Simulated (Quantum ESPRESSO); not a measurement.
# Angle-resolved view of monolayer GeS, strain -4 %, part 5 of 7

Wanted: the bands by layer, the work function or ionisation potential, and valence spectra of monolayer GeS, strain -4 %.

Quantum ESPRESSO 7.5; DFT, PBEsol, plane waves, ultrasoft GBRV pseudopotentials, scalar-relativistic.

So far, gap on the k-mesh (eV): step 3 (relaxing the atoms) 1.11; step 4 (self-consistent run) 1.01.

## 6. Projected DOS and spectra (continued)

Maxima picked by a test of local sharpness, so broad peaks and shoulders can be missing; peaks within 0.45 eV of a curve's cut are left out. Valence peaks, by row:

```csv
photon energy (eV),binding energy (eV),height (% of the maximum within 13 eV),main shell,its share (%)
21.2,8.401,29.85,S 3p,91.42
21.2,4.101,94.12,S 3p,76.61
21.2,2.751,100,S 3p,84.62
21.2,0.8006,66.29,S 3p,76.03
40.8,24.4,458.6,Ge 3d,99.85
40.8,13.05,92.79,S 3s,86.89
40.8,8.401,63.93,S 3p,42.04
40.8,4.101,94.01,S 3p,75.5
40.8,2.751,100,S 3p,83.3
40.8,0.8506,74.79,S 3p,66
1487,24.4,1126,Ge 3d,99.95
1487,13.05,101.5,S 3s,81.51
1487,8.401,76.52,Ge 4s,66.86
1487,6.401,27.98,Ge 4s,40.69
1487,4.151,60.49,S 3p,47.81
1487,2.801,56.85,S 3p,59.75
1487,0.8506,60.98,Ge 4s,38.44
5950,24.4,175.5,Ge 3d,99.67
5950,13.05,97.67,S 3s,83.4
5950,8.401,100,Ge 4s,85.43
5950,6.451,29.77,Ge 4s,64.7
5950,4.351,38.57,Ge 4s,36.78
5950,0.8506,57.09,Ge 4s,68.55
8048,24.4,103.5,Ge 3d,99.48
8048,13.05,89.22,S 3s,82.92
8048,8.401,100,Ge 4s,87.73
8048,6.501,28.82,Ge 4s,69.2
8048,4.451,33.83,Ge 4s,45.58
8048,0.8506,54.25,Ge 4s,74.09
```

The intensity has structure finer than the step of the table below, so its rows give means over 1 eV, whole bins alone (the curve runs from -24.8 to 1.47 eV). Peaks (eV: height): Ge K-beta valence -13.3: 31.7, -3.8: 100.0; Ge K-beta valence, E along x -13.2: 35.6, -3.8: 102; Ge K-beta valence, E along y -13.4: 33.6, -4.0: 98.9; Ge K-beta valence, E along z -13.3: 26.1, -1.4: 109; Ge L3-N1 -8.3: 99.8, -1.1: 49.0.

Shapes are the site's partial DOS without matrix elements, which overweights lines from ligand s bands. The intensity by emission energy less the core level's binding energy, zero at the valence-band maximum; means over each step; 7 of 10 lines; values in % of the unpolarised maximum:

```csv
emission energy less the core level's binding energy (eV),Ge K-beta valence,"Ge K-beta valence, E along x","Ge K-beta valence, E along y","Ge K-beta valence, E along z",Ge L3-N1,S K-beta,"S K-beta, E along x"
-24,1.17,1.20,1.23,1.08,0.416,0.297,0.298
-23,1.33,1.36,1.41,1.23,0.483,0.247,0.247
-22,1.56,1.59,1.65,1.44,0.572,0.247,0.248
-21,1.87,1.91,1.98,1.72,0.694,0.270,0.271
-20,2.32,2.37,2.47,2.13,0.868,0.308,0.309
-19,3.01,3.07,3.20,2.76,1.14,0.360,0.361
-18,4.13,4.21,4.40,3.79,1.59,0.435,0.436
-17,6.19,6.25,6.60,5.70,2.53,0.555,0.552
-16,10.4,10.4,11.1,9.68,5.14,0.807,0.785
-15,18.6,18.8,20.2,16.8,12.2,1.52,1.44
-14,28.2,30.0,30.7,23.8,16.7,2.37,2.37
-13,30.1,34.3,31.0,24.9,14.7,2.40,2.41
-12,20.8,24.3,20.6,17.3,8.94,2.01,2.06
-11,13.8,15.5,14.3,11.6,9.46,2.69,2.83
-10,12.8,13.8,14.1,10.6,20.0,5.63,6.06
-9,16.3,17.2,18.8,12.9,65.9,19.9,21.8
-8,21.4,22.9,24.8,16.5,88.0,28.4,31.3
-7,28.7,31.1,32.7,22.2,45.0,18.5,19.4
-6,48.4,54.2,54.3,36.8,26.6,26.1,27.5
-5,79.1,84.8,83.9,68.6,22.3,53.8,54.5
-4,98.4,101,98.0,96.2,19.2,84.3,75.1
-3,94.8,92.4,94.6,97.4,17.7,95.2,92.2
-2,87.1,67.3,89.5,105,35.2,74.3,83.0
-1,73.6,43.2,75.7,102,46.8,57.3,51.5
0,42.9,23.9,43.0,61.7,20.9,23.5,14.8
```

Window up to 4.8 eV. Shell moments, by row:

```csv
element,shell,occupied states an atom,centre of occupied part (eV),rms width of occupied part (eV),centre up to the window's top (eV),rms width up to the window's top (eV)
Ge,3d,9.998,-24.44,0.4477,-24.44,0.4908
Ge,4s,1.814,-6.748,3.913,-6.117,4.488
Ge,4p,1.962,-5.062,4.193,-0.1924,4.861
S,3s,1.723,-12.1,3.091,-10.41,5.545
S,3p,4.413,-3.86,2.51,-2.529,3.629
```

Shapes are the site's partial DOS without matrix elements, which overweights lines from ligand s bands. Emission peaks, by row:

```
                        line  energy (eV)  height (%)
           Ge K-beta valence        -13.3       31.66
           Ge K-beta valence       -3.851         100
Ge K-beta valence, E along x        -13.2        35.6
Ge K-beta valence, E along x       -3.801       102.5
Ge K-beta valence, E along y       -13.45       33.59
Ge K-beta valence, E along y       -4.001       98.96
Ge K-beta valence, E along z       -13.35       26.13
Ge K-beta valence, E along z       -3.801        98.7
Ge K-beta valence, E along z       -1.451       108.7
                    Ge L3-N1       -8.351         100
                    Ge L3-N1       -4.651       22.95
                    Ge L3-N1       -1.101       49.02
                    S K-beta       -8.351        31.5
                    S K-beta       -4.001       87.18
                    S K-beta       -2.751         100
                    S K-beta      -0.8506        59.2
         S K-beta, E along x       -8.351       34.65
         S K-beta, E along x       -2.801       99.48
         S K-beta, E along x       -1.951        86.5
         S K-beta, E along y       -8.401       32.44
         S K-beta, E along y       -4.101        86.8
         S K-beta, E along y       -2.701        98.4
         S K-beta, E along y      -0.8006       55.51
         S K-beta, E along z       -8.351       27.45
         S K-beta, E along z       -3.951       99.55
         S K-beta, E along z       -3.051       105.4
         S K-beta, E along z      -0.8006       76.03
                      S L2,3          -13         100
                      S L2,3       -7.651       14.37
                      S L2,3       -6.351       8.829
                      S L2,3       -5.451       5.271
```

The broadened DOS, unweighted empty DOS by E, zero at the valence-band maximum; read off at these points:

```csv
E (eV),"broadened DOS, unweighted empty DOS (states/eV/cell)"
-0.93,0
-0.73,0
-0.43,0
-0.23,0
-0.03,6.2e-6
0.07,4.1e-5
0.27,0.00101
0.57,0.0331
0.77,0.152
0.97,0.420
1.27,1.06
1.47,1.41
1.77,1.77
1.97,2.26
2.27,2.62
2.47,2.59
2.67,2.57
2.97,2.97
3.17,3.62
3.27,3.78
3.47,3.39
3.67,2.58
3.97,2.48
4.17,3.28
```

The spectra weight each projected shell by its atomic cross section (Dirac–Hartree–Slater) and angular factor, for unpolarised light with the analyser at 54.7° from the beam. Broadening, on top of any smearing of the DOS itself: a Gaussian of 0.45 eV and a Lorentzian of 0.2 eV plus 0.05 times the binding energy (full widths). Each atom is damped by exp[−depth/(λ cos θ)], θ = 0° from the normal, λ from the universal curve. Curves are cut 10 eV under the photon energy, above any shell that the free atom's threshold puts out of reach, or at the lower edge of the window: 11.2 eV at 21.2 eV, 24.9 eV at 40.8 eV, 24.9 eV at 1486.7 eV, 24.9 eV at 5950 eV and 24.9 eV at 8047.8 eV. Dipole terms alone, which is rough above 3 keV; no background, satellites or final-state effects.

How the area divides among the shells (%):

| shell | 21.2 eV | 40.8 eV | 1486.7 eV | 5950 eV | 8047.8 eV |
| --- | --- | --- | --- | --- | --- |
| Ge 3d | 0.0 | 47.3 | 71.8 | 29.0 | 20.4 |
| Ge 4s | 0.1 | 6.1 | 7.8 | 33.9 | 41.5 |
| Ge 4p | 20.3 | 5.4 | 4.1 | 7.5 | 7.2 |
| S 3s | 0.0 | 15.3 | 9.7 | 24.9 | 27.0 |
| S 3p | 79.7 | 25.8 | 6.5 | 4.8 | 3.9 |

Cross sections used, in Mb an electron:

| shell | 21.2 eV | 40.8 eV | 1486.7 eV | 5950 eV | 8047.8 eV |
| --- | --- | --- | --- | --- | --- |
| Ge 3d | - | 0.17 | 0.0019 | 1.0e-5 | 3.0e-6 |
| Ge 4s | 0.0022 | 0.078 | 7.4e-4 | 4.3e-5 | 2.2e-5 |
| Ge 4p | 0.73 | 0.064 | 3.6e-4 | 8.9e-6 | 3.5e-6 |
| S 3s | - | 0.21 | 9.8e-4 | 3.4e-5 | 1.5e-5 |
| S 3p | 1.1 | 0.14 | 2.5e-4 | 2.5e-6 | 8.4e-7 |

Measured cost of this study's runs, whether or not they are used above (PBEsol, GeS, 4 atoms, k-mesh 8×6×1, cutoff 544.2 eV), all on 4 MPI ranks of Arm Neoverse V1, shared host:

| program | run | wall time |
| --- | --- | --- |
| Quantum ESPRESSO's pw.x | SCF | 32 s |
| Quantum ESPRESSO's projwfc.x | projections | 1.2 s |

Each time is that of one step. Some steps read the files of earlier runs, which need not all be listed here.

(Continued in part 6 of 7.)

[Logs are printed without paths, hosts, clocks, repeated set-up lines and the standing remarks that a program may print on its own settings, such as how far it seeks lower states.]

[Hosts, paths, dates, database ids (printed as entryN), source tags and the programs' standing remarks are cut or masked in the printed files.]

[Maps of the electrostatic potential energy from the unnamed code leave out the sawtooth potential of an applied field or a dipole correction, so their vacuum need not be flat; work functions include it.]
